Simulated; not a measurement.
# The GaP/InP superlattice along [001]: levels across the interface

Wanted: how the levels line up in the GaP/InP superlattice along [001]. Spin–orbit coupling is left out of the bands throughout.

Program: an electronic-structure code. Level of theory: DFT, LDA, plane-wave PAW, scalar-relativistic; PAW set soft_1. Results are calculated unless marked as measured.

### 1. Starting point

The cell holds 16 atoms: 4 Ga, 8 P and 4 In. Cell: a = 4.072 Å, b = 4.072 Å, c = 22.171 Å, α = 90.0°, β = 90.0°, γ = 90.0°. It derives from GaP and InP. How the cell was made: superlattice; lower half GaP; upper half InP; 8 atomic planes a side; in-plane lattice 5.7584 Å as the cubic edge; in-plane lattice (Å): 5.7584. The structure's axis is c.

### 2. Relaxation

Atoms near a foreign or missing neighbour move off the ideal sites, so they are relaxed first.

Input file input.yaml:

```yaml
crystal:
  lattice:
    - [4.0717860111, 0.0, 0.0]
    - [0.0, 4.0717860111, 0.0]
    - [0.0, 0.0, 22.17145]
  atoms:
    - { symbol: Ga, position: [0.0, 0.0, 0.0] }
    - { symbol: P, position: [0.5, 0.0, 0.0576398646] }
    - { symbol: Ga, position: [0.5, 0.5, 0.1152797291] }
    - { symbol: P, position: [0.0, 0.5, 0.1729195937] }
    - { symbol: Ga, position: [0.0, 0.0, 0.2305594582] }
    - { symbol: P, position: [0.5, 0.0, 0.2881993228] }
    - { symbol: Ga, position: [0.5, 0.5, 0.3458391873] }
    - { symbol: P, position: [0.0, 0.5, 0.4034790519] }
    - { symbol: In, position: [0.0, 0.0, 0.4611189164] }
    - { symbol: P, position: [0.5, 0.0, 0.5284790519] }
    - { symbol: In, position: [0.5, 0.5, 0.5958391873] }
    - { symbol: P, position: [0.0, 0.5, 0.6631993228] }
    - { symbol: In, position: [0.0, 0.0, 0.7305594582] }
    - { symbol: P, position: [0.5, 0.0, 0.7979195937] }
    - { symbol: In, position: [0.5, 0.5, 0.8652797291] }
    - { symbol: P, position: [0.0, 0.5, 0.9326398646] }
kpoints:
  mp_grid: { grid: [6, 6, 2] }
scf:
  occupations: { method: fermi_dirac, width: 0.02 }
  n_extra_bands: 16
hamiltonian:
  xc: lda
  pseudopotentials: { kind: paw, paw: { folder: soft_1 }, xc_functional: pbe }
output:
  forces: true
relax:
  f_tol: 0.03
  max_steps: 40
  cell: { fix: [a, b, angles] }
```

Command:

```
$ dft run input.yaml --threads 4 --pin off --max-ram 11264MiB --backend cpu --events-out ev --progress --plain --runs-dir out
```

Numbers of over 12 decimals in the logs are rounded to 6 here.

What it wrote:

```text
scf.n_extra_bands = 16 over 72 filled bands (N_el = 144.0): the run solves 88 bands
Engine: dft, x86_64-unknown-linux-gnu
Pseudopotentials: kind: paw
Pseudopotential: Ga, paw, valence charge 13, recommended cutoff 420 eV (normal), soft_1/Ga.paw
Pseudopotential: P, paw, valence charge 5, recommended cutoff 420 eV (normal), soft_1/P.paw
Pseudopotential: In, paw, valence charge 13, recommended cutoff 420 eV (normal), soft_1/In.paw
Functional definition: SPW92
  exchange = slater_x
  correlation = pw_c
Crystal: 16 atoms, lattice volume = 367.590 Å³
Basis set: ecut = 420 eV, 7195 PW (Γ)
Bands: 88, of which v1, the nominal top of the filled ones, is band 72 counted from 1 (71 counted from 0)
Symmetry: 4 space group operations
Space group: Pmm2 (ITA 25), of the structure as read, at distance tolerance 7.2e-5 Å
k-points: 32 of 72
Non-local potential: Ga, projectors of the file, l = 0: 2, l = 1: 2, l = 2: 3, l = 3: 1
Non-local potential: P, projectors of the file, l = 0: 2, l = 1: 2, l = 2: 1
Non-local potential: In, projectors of the file, l = 0: 2, l = 1: 2, l = 2: 2, l = 3: 1
PAW form: soft (Blöchl's): semilocal exchange-correlation on the pseudo side does not see the compensation charge
PAW frozen core: Ga, regenerated for the run's functional, and the local potential with it (the file was generated under x = pbe(κ = 0.804, μ = 0.219515), c = pbe(β = 0.066725))
PAW frozen core: P, regenerated for the run's functional, and the local potential with it (the file was generated under x = pbe(κ = 0.804, μ = 0.219515), c = pbe(β = 0.066725))
PAW frozen core: In, regenerated for the run's functional, and the local potential with it (the file was generated under x = pbe(κ = 0.804, μ = 0.219515), c = pbe(β = 0.066725))
PAW one-centre angular grid: Ga, 590 points (default); XC on 64 Gauss nodes
PAW one-centre angular grid: P, 110 points (default); XC on 64 Gauss nodes
PAW one-centre angular grid: In, 590 points (default); XC on 64 Gauss nodes
Initial density: superposition of atomic densities (chi_scale 0.1, normalization cell, long waves kept (reshape's long-wave potential 0.68 eV rms))
Initial wavefunctions: pseudopotential atomic-orbital guess
Functional: x = slater, c = lda
SCF iter   1: F=—  HF=-42470.651407 eV  |F-HF|=—  |Δ(HF+E_count)|=         —  Δρ=3.69e-2  dr2=9.03e0  ethr=3.10e-3  ⟨swp⟩=8.5  Hψ=12569  notcnv=0  defer=26
preconditioner: auto → Resta (q_TF=auto, 2.334 Å⁻¹)  ε∞=4.1  [insulator: Δε(μ)=0.659 eV  Ē_g=13.199 eV  σ=0.020 eV  W_gap=1.00  n_scr=88 (ndim 8)  ℏωp=23.2 eV  f_vac=0.000  D(μ)=0.00/eV (n_scr^D=0)  ε∞_Penn≈4.1]
SCF iter   2: F=—  HF=-42469.073239 eV  |F-HF|=—  |Δ(HF+E_count)|=    1.58e0  Δρ=2.18e-2  dr2=2.39e0  ethr=3.10e-3  ⟨swp⟩=2.5  Hψ=4081  notcnv=0  defer=277
SCF iter   3: F=—  HF=-42468.605165 eV  |F-HF|=—  |Δ(HF+E_count)|=   4.68e-1  Δρ=4.60e-3  dr2=7.02e-2  ethr=1.66e-3  ⟨swp⟩=4.0  Hψ=5918  notcnv=0  defer=274
SCF iter   4: F=—  HF=-42468.550346 eV  |F-HF|=—  |Δ(HF+E_count)|=   5.48e-2  Δρ=2.11e-3  dr2=2.08e-2  ethr=4.88e-5  ⟨swp⟩=3.5  Hψ=5917  notcnv=0  defer=275
SCF iter   5: F=—  HF=-42468.545002 eV  |F-HF|=—  |Δ(HF+E_count)|=   5.34e-3  Δρ=6.38e-4  dr2=2.54e-3  ethr=1.44e-5  ⟨swp⟩=2.0  Hψ=5080  notcnv=0  defer=275
SCF iter   6: F=—  HF=-42468.545171 eV  |F-HF|=—  |Δ(HF+E_count)|=   1.69e-4  Δρ=2.35e-4  dr2=2.52e-4  ethr=1.76e-6  ⟨swp⟩=2.0  Hψ=4206  notcnv=0  defer=275
SCF iter   7: F=—  HF=-42468.545251 eV  |F-HF|=—  |Δ(HF+E_count)|=   7.99e-5  Δρ=3.45e-5  dr2=4.90e-6  ethr=1.75e-7  ⟨swp⟩=2.0  Hψ=4832  notcnv=0  defer=275
SCF iter   8: F=—  HF=-42468.545358 eV  |F-HF|=—  |Δ(HF+E_count)|=   1.07e-4  Δρ=2.07e-5  dr2=1.03e-6  ethr=3.41e-9  ⟨swp⟩=2.2  Hψ=4970  notcnv=0  defer=275
SCF iter   9: F=—  HF=-42468.545357 eV  |F-HF|=—  |Δ(HF+E_count)|=   8.50e-7  Δρ=6.20e-6  dr2=1.35e-7  ethr=7.18e-10  ⟨swp⟩=2.0  Hψ=4818  notcnv=0  defer=275
SCF iter  10: F=-42468.545357 eV  HF=-42468.545357 eV  |F-HF|=2.40e-10  |Δ(HF+E_count)|=   7.78e-8  Δρ=1.33e-6  dr2=9.50e-9  ethr=6.94e-11  ⟨swp⟩=4.7  Hψ=9448  notcnv=0
SCF 1 converged in 10 iterations: F = -42468.545357 eV  dr2 = 9.50e-9
  greatest PAW one-centre occupation: 0.995 electrons in one spin orbital (limit 2), on the Ga atom at site 0 (counted from 0), in its partial waves of l = 2
relax step   1: F+E_penalty+E_count = -42468.54535748 eV  Δ(F+E_penalty+E_count) = +0.000e0 eV  max|allowed force component| = 1.453e0 eV/Å  Δτ_max = 0.0000 Å  P = -2.576 GPa  Ω = 367.590 Å³  fix = [a, b, alpha, beta, gamma]  reactions: a -3.636, b -2.834 GPa  (10 SCF iters, dr2 threshold 1.00e-7 eV, accepted)
Crystal: 16 atoms, lattice volume = 361.810 Å³
Basis set: ecut = 420 eV, 7113 PW (Γ)
Initial density: handed on by an earlier stage of this run
Initial wavefunctions: those handed on with the density
iter 1 solved again at ethr=2.03e-4 eV; its pass at ethr=3.10e-3 eV (dr2=2.92e-1 eV) is discarded
SCF iter   1: F=—  HF=-42468.934350 eV  |F-HF|=—  |Δ(HF+E_count)|=         —  Δρ=1.28e-2  dr2=3.00e-1  ethr=2.03e-4  ⟨swp⟩=4.0  Hψ=15542  notcnv=0  defer=1
preconditioner: auto → Resta (q_TF=auto, 2.340 Å⁻¹)  ε∞=4.0  [insulator: Δε(μ)=0.681 eV  Ē_g=13.523 eV  σ=0.020 eV  W_gap=1.00  n_scr=88 (ndim 8)  ℏωp=23.4 eV  f_vac=0.006  D(μ)=0.00/eV (n_scr^D=0)  ε∞_Penn≈4.0]
SCF iter   2: F=—  HF=-42468.880722 eV  |F-HF|=—  |Δ(HF+E_count)|=   5.36e-2  Δρ=6.45e-3  dr2=7.48e-2  ethr=2.03e-4  ⟨swp⟩=3.8  Hψ=3522  notcnv=0  defer=2
SCF iter   3: F=—  HF=-42468.867408 eV  |F-HF|=—  |Δ(HF+E_count)|=   1.33e-2  Δρ=8.92e-4  dr2=2.85e-3  ethr=5.20e-5  ⟨swp⟩=4.0  Hψ=6358  notcnv=0  defer=25
SCF iter   4: F=—  HF=-42468.866970 eV  |F-HF|=—  |Δ(HF+E_count)|=   4.38e-4  Δρ=5.84e-4  dr2=7.74e-4  ethr=1.98e-6  ⟨swp⟩=2.2  Hψ=5614  notcnv=0  defer=46
SCF iter   5: F=—  HF=-42468.866370 eV  |F-HF|=—  |Δ(HF+E_count)|=   6.00e-4  Δρ=1.17e-4  dr2=4.90e-5  ethr=5.37e-7  ⟨swp⟩=2.0  Hψ=5069  notcnv=0  defer=46
SCF iter   6: F=—  HF=-42468.866377 eV  |F-HF|=—  |Δ(HF+E_count)|=   6.57e-6  Δρ=2.95e-5  dr2=4.55e-6  ethr=3.40e-8  ⟨swp⟩=2.0  Hψ=5002  notcnv=0  defer=46
SCF iter   7: F=-42468.866377 eV  HF=-42468.866377 eV  |F-HF|=1.09e-7  |Δ(HF+E_count)|=   2.73e-7  Δρ=8.69e-6  dr2=3.21e-7  ethr=1.11e-9  ⟨swp⟩=5.5  Hψ=10542  notcnv=0
SCF 2 converged in 7 iterations: F = -42468.866377 eV  dr2 = 3.21e-7
  greatest PAW one-centre occupation: 0.995 electrons in one spin orbital (limit 2), on the Ga atom at site 6 (counted from 0), in its partial waves of l = 2
relax step   2: F+E_penalty+E_count = -42468.86637707 eV  Δ(F+E_penalty+E_count) = -3.210e-1 eV  max|allowed force component| = 2.700e-1 eV/Å  Δτ_max = 0.1479 Å  P = -1.842 GPa  Ω = 361.810 Å³  energy of the carried Pulay correction = +6.493e-4 eV  fix = [a, b, alpha, beta, gamma]  reactions: a -2.923, b -2.819 GPa  (7 SCF iters, dr2 threshold 1.60e-6 eV, accepted)
Crystal: 16 atoms, lattice volume = 362.622 Å³
iter 1 solved again at ethr=6.85e-6 eV; its pass at ethr=3.10e-3 eV (dr2=9.87e-3 eV) is discarded
SCF iter   1: F=—  HF=-42468.882647 eV  |F-HF|=—  |Δ(HF+E_count)|=         —  Δρ=2.54e-3  dr2=1.07e-2  ethr=6.85e-6  ⟨swp⟩=4.9  Hψ=13462  notcnv=0  defer=5
preconditioner: auto → Resta (q_TF=auto, 2.339 Å⁻¹)  ε∞=4.0  [insulator: Δε(μ)=0.702 eV  Ē_g=13.491 eV  σ=0.020 eV  W_gap=1.00  n_scr=88 (ndim 8)  ℏωp=23.4 eV  f_vac=0.007  D(μ)=0.00/eV (n_scr^D=0)  ε∞_Penn≈4.0]
SCF iter   2: F=—  HF=-42468.880696 eV  |F-HF|=—  |Δ(HF+E_count)|=   1.95e-3  Δρ=1.27e-3  dr2=2.65e-3  ethr=6.85e-6  ⟨swp⟩=2.2  Hψ=3152  notcnv=0  defer=1
SCF iter   3: F=—  HF=-42468.880237 eV  |F-HF|=—  |Δ(HF+E_count)|=   4.59e-4  Δρ=1.49e-4  dr2=9.70e-5  ethr=1.84e-6  ⟨swp⟩=2.2  Hψ=5420  notcnv=0  defer=4
SCF iter   4: F=—  HF=-42468.880347 eV  |F-HF|=—  |Δ(HF+E_count)|=   1.10e-4  Δρ=9.57e-5  dr2=2.17e-5  ethr=6.74e-8  ⟨swp⟩=2.1  Hψ=5101  notcnv=0  defer=4
iter 5 did not close the SCF: its close was put off for the readings that it lacked (scf_convergence_deferred on its scf_iter line)
SCF iter   5: F=-42468.880324 eV  HF=-42468.880324 eV  |F-HF|=2.72e-7  |Δ(HF+E_count)|=   2.32e-5  Δρ=2.09e-5  dr2=1.58e-6  ethr=1.51e-8  ⟨swp⟩=2.0  Hψ=5090  notcnv=0  defer=4
SCF iter   6: F=-42468.880324 eV  HF=-42468.880324 eV  |F-HF|=3.00e-8  |Δ(HF+E_count)|=   1.06e-7  Δρ=5.33e-6  dr2=1.38e-7  ethr=1.10e-9  ⟨swp⟩=3.8  Hψ=11300  notcnv=0
SCF 3 converged in 6 iterations: F = -42468.880324 eV  dr2 = 1.38e-7
relax step   3: F+E_penalty+E_count = -42468.88032424 eV  Δ(F+E_penalty+E_count) = -1.395e-2 eV  max|allowed force component| = 9.918e-3 eV/Å  Δτ_max = 0.0401 Å  P = -2.007 GPa  Ω = 362.622 Å³  energy of the carried Pulay correction = +5.575e-4 eV  fix = [a, b, alpha, beta, gamma]  reactions: a -3.011, b -3.005 GPa  (6 SCF iters, dr2 threshold 1.60e-6 eV, accepted)
Initial wavefunctions: pseudopotential atomic-orbital guess (no wavefunctions were taken with the density)
iter 1 solved again at ethr=1.05e-6 eV; its pass at ethr=3.10e-3 eV (dr2=1.51e-3 eV) is discarded
SCF iter   1: F=—  HF=-42468.879699 eV  |F-HF|=—  |Δ(HF+E_count)|=         —  Δρ=1.52e-5  dr2=3.20e-7  ethr=1.05e-6  ⟨swp⟩=4.2  Hψ=21002  notcnv=0
eigensolver tolerance schedule: the retry pair's looser diagonalisation over-reported the residual by 4706.34 of it (diagonalisation noise at an unbounded share of the residual, at the tolerance the schedule requests for it); recorded, not acted on — ethr = c·dr2/N_el stays at c = 1.0e-1
preconditioner: auto → Resta (q_TF=auto, 2.339 Å⁻¹)  ε∞=4.0  [insulator: Δε(μ)=0.706 eV  Ē_g=13.489 eV  σ=0.020 eV  W_gap=1.00  n_scr=88 (ndim 8)  ℏωp=23.4 eV  f_vac=0.007  D(μ)=0.00/eV (n_scr^D=0)  ε∞_Penn≈4.0]
SCF iter   2: F=—  HF=-42468.879804 eV  |F-HF|=—  |Δ(HF+E_count)|=   1.05e-4  Δρ=9.45e-6  dr2=1.28e-7  ethr=2.22e-10  ⟨swp⟩=4.0  Hψ=7585  notcnv=0
SCF iter   3: F=—  HF=-42468.879804 eV  |F-HF|=—  |Δ(HF+E_count)|=   1.34e-8  Δρ=1.54e-6  dr2=6.01e-9  ethr=8.88e-11  ⟨swp⟩=2.0  Hψ=4489  notcnv=0
SCF iter   4: F=—  HF=-42468.879804 eV  |F-HF|=—  |Δ(HF+E_count)|=   4.83e-9  Δρ=6.14e-7  dr2=1.62e-9  ethr=4.18e-12  ⟨swp⟩=2.0  Hψ=5121  notcnv=0
SCF iter   5: F=—  HF=-42468.879804 eV  |F-HF|=—  |Δ(HF+E_count)|=  1.82e-10  Δρ=2.93e-7  dr2=3.82e-10  ethr=1.13e-12  ⟨swp⟩=2.0  Hψ=5091  notcnv=0
SCF iter   6: F=-42468.879804 eV  HF=-42468.879804 eV  |F-HF|=1.46e-11  |Δ(HF+E_count)|=  2.11e-10  Δρ=6.61e-8  dr2=2.40e-11  ethr=1.00e-12  ⟨swp⟩=5.0  Hψ=10340  notcnv=0
SCF 4 converged in 6 iterations: F = -42468.879804 eV  dr2 = 2.40e-11
relax step   4: F+E_penalty+E_count = -42468.87980401 eV  Δ(F+E_penalty+E_count) = +5.202e-4 eV  max|allowed force component| = 9.952e-3 eV/Å  Δτ_max = 0.0000 Å  P = -2.008 GPa  Ω = 362.622 Å³  fix = [a, b, alpha, beta, gamma]  reactions: a -3.011, b -3.006 GPa  stress off target by 7.65e-3 GPa on what of the cell is left free  SCF on the basis re-selected at this cell (its energy is not comparable with the rows above)  (6 SCF iters)
basis re-selected at this cell: Δ(F+E_penalty+E_count) = +5.202e-4 eV, ΔP = -0.001 GPa vs the last step (what re-selecting the basis moved, of the pressure what is left beyond the Pulay correction that the steps carried, after the strain that the cell walked since its last selection, with what the two solves' SCF thresholds leave and, on support functions, any second-order correction that the steps lacked; it is no m [...]
SCF converged after 6 iterations
Free energy (F): -42468.879804 eV
Harris-Foulkes:  -42468.879804 eV  (|F-HF|=1.46e-11)
Internal energy: -42468.879804 eV  (E = F + TS)
E sigma→0 (E₀):  -42468.879804 eV
Fermi energy:    7.287745 eV
--- Per-component energies (eV) ---
  E_band       = -481.170257
  E_kinetic    = 1877.710953
  E_local      = -12702.486157  (includes V_loc(G=0)·N_el)
  E_nonlocal   = 1225.028878
  E_hartree    = 6510.376639
  E_xc         = -1396.355565
  E_vxc        = -1076.365494  (∫ρ·V_xc dr)
  E_paw        = -28176.591452  (= ΣΔE_a)
  E_vpaw       = -2825.811183  (= ΣTr[D̂ρ^β])
  E_aug_tail   = -0.000591  (compensation charges beyond the density's cutoff)
  E_ewald      = -9815.553386
  E_core_change = 8.990877  (= ΣΔE_core)
  E_smearing   = -0.000000  (= −TS)
  E_closure    = -0.000000  (closes the sum)
  Σ components = -42468.879804   (vs F -42468.879804, Δ=0.00e0)
--- Forces (eV/Å), atoms counted from 1 ---
  atom   1  Ga     0.00000000     0.00000000    -0.00123818
  atom   2  P      0.00000000     0.00000000     0.00995157
  atom   3  Ga     0.00000000     0.00000000     0.00524606
  atom   4  P      0.00000000     0.00000000    -0.00293667
  atom   5  Ga     0.00000000     0.00000000     0.00194128
  atom   6  P      0.00000000     0.00000000     0.00166051
  atom   7  Ga     0.00000000     0.00000000     0.00448998
  atom   8  P      0.00000000     0.00000000    -0.00761453
  atom   9  In     0.00000000     0.00000000     0.00334689
  atom  10  P      0.00000000     0.00000000     0.00117543
  atom  11  In     0.00000000     0.00000000     0.00643316
  atom  12  P      0.00000000     0.00000000    -0.00861075
  atom  13  In     0.00000000     0.00000000    -0.00606265
  atom  14  P      0.00000000     0.00000000    -0.00171827
  atom  15  In     0.00000000     0.00000000    -0.00685219
  atom  16  P      0.00000000     0.00000000     0.00077815
  max |Σ_I F_I| component: 1.02e-5 eV/Å
--- Stress (GPa, compression-positive) ---
       -3.011494       0.000000       0.000000
        0.000000      -3.005969       0.000000
        0.000000       0.000000      -0.007652
  P = ⅓ Tr σ = -2.0084 GPa (-20.084 kbar)
--- Relaxed structure (3 steps of the walk, 3 accepted, 1 SCFs on fresh bases) ---
  F+E_penalty+E_count = -42468.87980401 eV   max|allowed force component| = 9.952e-3 eV/Å   (the final SCF, on the basis selected at the relaxed cell)
  cell:  # Å, volume = 362.6223 Å³
    - [4.0717860111, 0.0, 0.0]
    - [0.0, 4.0717860111, 0.0]
    - [0.0, 0.0, 21.871807]
  atoms:
    - { symbol: Ga, position: [0.0, 0.0, -0.00478587] }
    - { symbol: P, position: [0.5, 0.0, 0.052778] }
    - { symbol: Ga, position: [0.5, 0.5, 0.110332] }
    - { symbol: P, position: [0.0, 0.5, 0.167962] }
    - { symbol: Ga, position: [0.0, 0.0, 0.225563] }
    - { symbol: P, position: [0.5, 0.0, 0.283139] }
    - { symbol: Ga, position: [0.5, 0.5, 0.340809] }
    - { symbol: P, position: [0.0, 0.5, 0.397971] }
    - { symbol: In, position: [0.0, 0.0, 0.465823] }
    - { symbol: P, position: [0.5, 0.0, 0.533226] }
    - { symbol: In, position: [0.5, 0.5, 0.600683] }
    - { symbol: P, position: [0.0, 0.5, 0.668193] }
    - { symbol: In, position: [0.0, 0.0, 0.735636] }
    - { symbol: P, position: [0.5, 0.0, 0.803047] }
    - { symbol: In, position: [0.5, 0.5, 0.870396] }
    - { symbol: P, position: [0.0, 0.5, 0.938179] }
```

Elapsed: 57 s, on 4 threads of Intel Xeon Platinum 8488C (Sapphire Rapids), shared host; peak memory 1.4 GiB; 3.7 min of CPU time.

Step by step:

| step | energy less that of the first step (eV) | largest force component (eV/Å) | pressure (GPa) | volume (Å³) |
| --- | --- | --- | --- | --- |
| 1 | 0.0000 | 1.4529 | -2.58 | 367.59 |
| 2 | -0.3210 | 0.2700 | -1.84 | 361.81 |
| 3 | -0.3350 | 0.0099 | -2.01 | 362.62 |
| 4* | -0.3344 | 0.0100 | -2.01 | 362.62 |

Relaxation steps marked * repeat the geometry before them on a plane-wave basis chosen anew for their cell, so energy and pressure can jump there.

The run keeps the 4 symmetry operations that it works with, so distortions that break them were not tested.

| cell as run | before | after | change |
| --- | --- | --- | --- |
| a (Å) | 4.072 | 4.072 | +0.0 % |
| b (Å) | 4.072 | 4.072 | +0.0 % |
| c (Å) | 22.171 | 21.872 | -1.4 % |
| volume (Å³/atom) | 22.97 | 22.66 | -1.4 % |

The atoms that moved most (Å, as changes of fractional coordinates times the final cell):

| atom | dx | dy | dz | length |
| --- | --- | --- | --- | --- |
| P16 | 0.000 | 0.000 | 0.121 | 0.121 |
| P8 | 0.000 | 0.000 | -0.120 | 0.120 |
| P14 | 0.000 | 0.000 | 0.112 | 0.112 |
| In15 | 0.000 | 0.000 | 0.112 | 0.112 |
| In13 | 0.000 | 0.000 | 0.111 | 0.111 |
| P6 | 0.000 | 0.000 | -0.111 | 0.111 |
| Ga7 | 0.000 | 0.000 | -0.110 | 0.110 |
| Ga5 | 0.000 | 0.000 | -0.109 | 0.109 |

This step gave:

```
free energy         : -42468.8798 eV
Fermi energy        : 7.288 eV
gap by band count   : 0.7064 eV
symmetry operations : 4
pressure            : -2.008 GPa
```

The relaxation ends with a largest force component of 0.0100 eV/Å.

(Continued in part 2 of 3.)

[Logs are printed without paths, hosts, clocks, repeated set-up lines and the standing remarks that a program may print on its own settings, such as how far it seeks lower states.]

[Hosts, paths, dates, database ids (printed as entryN), source tags and the programs' standing remarks are cut or masked in the printed files.]

[Maps of the electrostatic potential energy from the program leave out the sawtooth potential of an applied field or a dipole correction, so their vacuum need not be flat; work functions include it.]
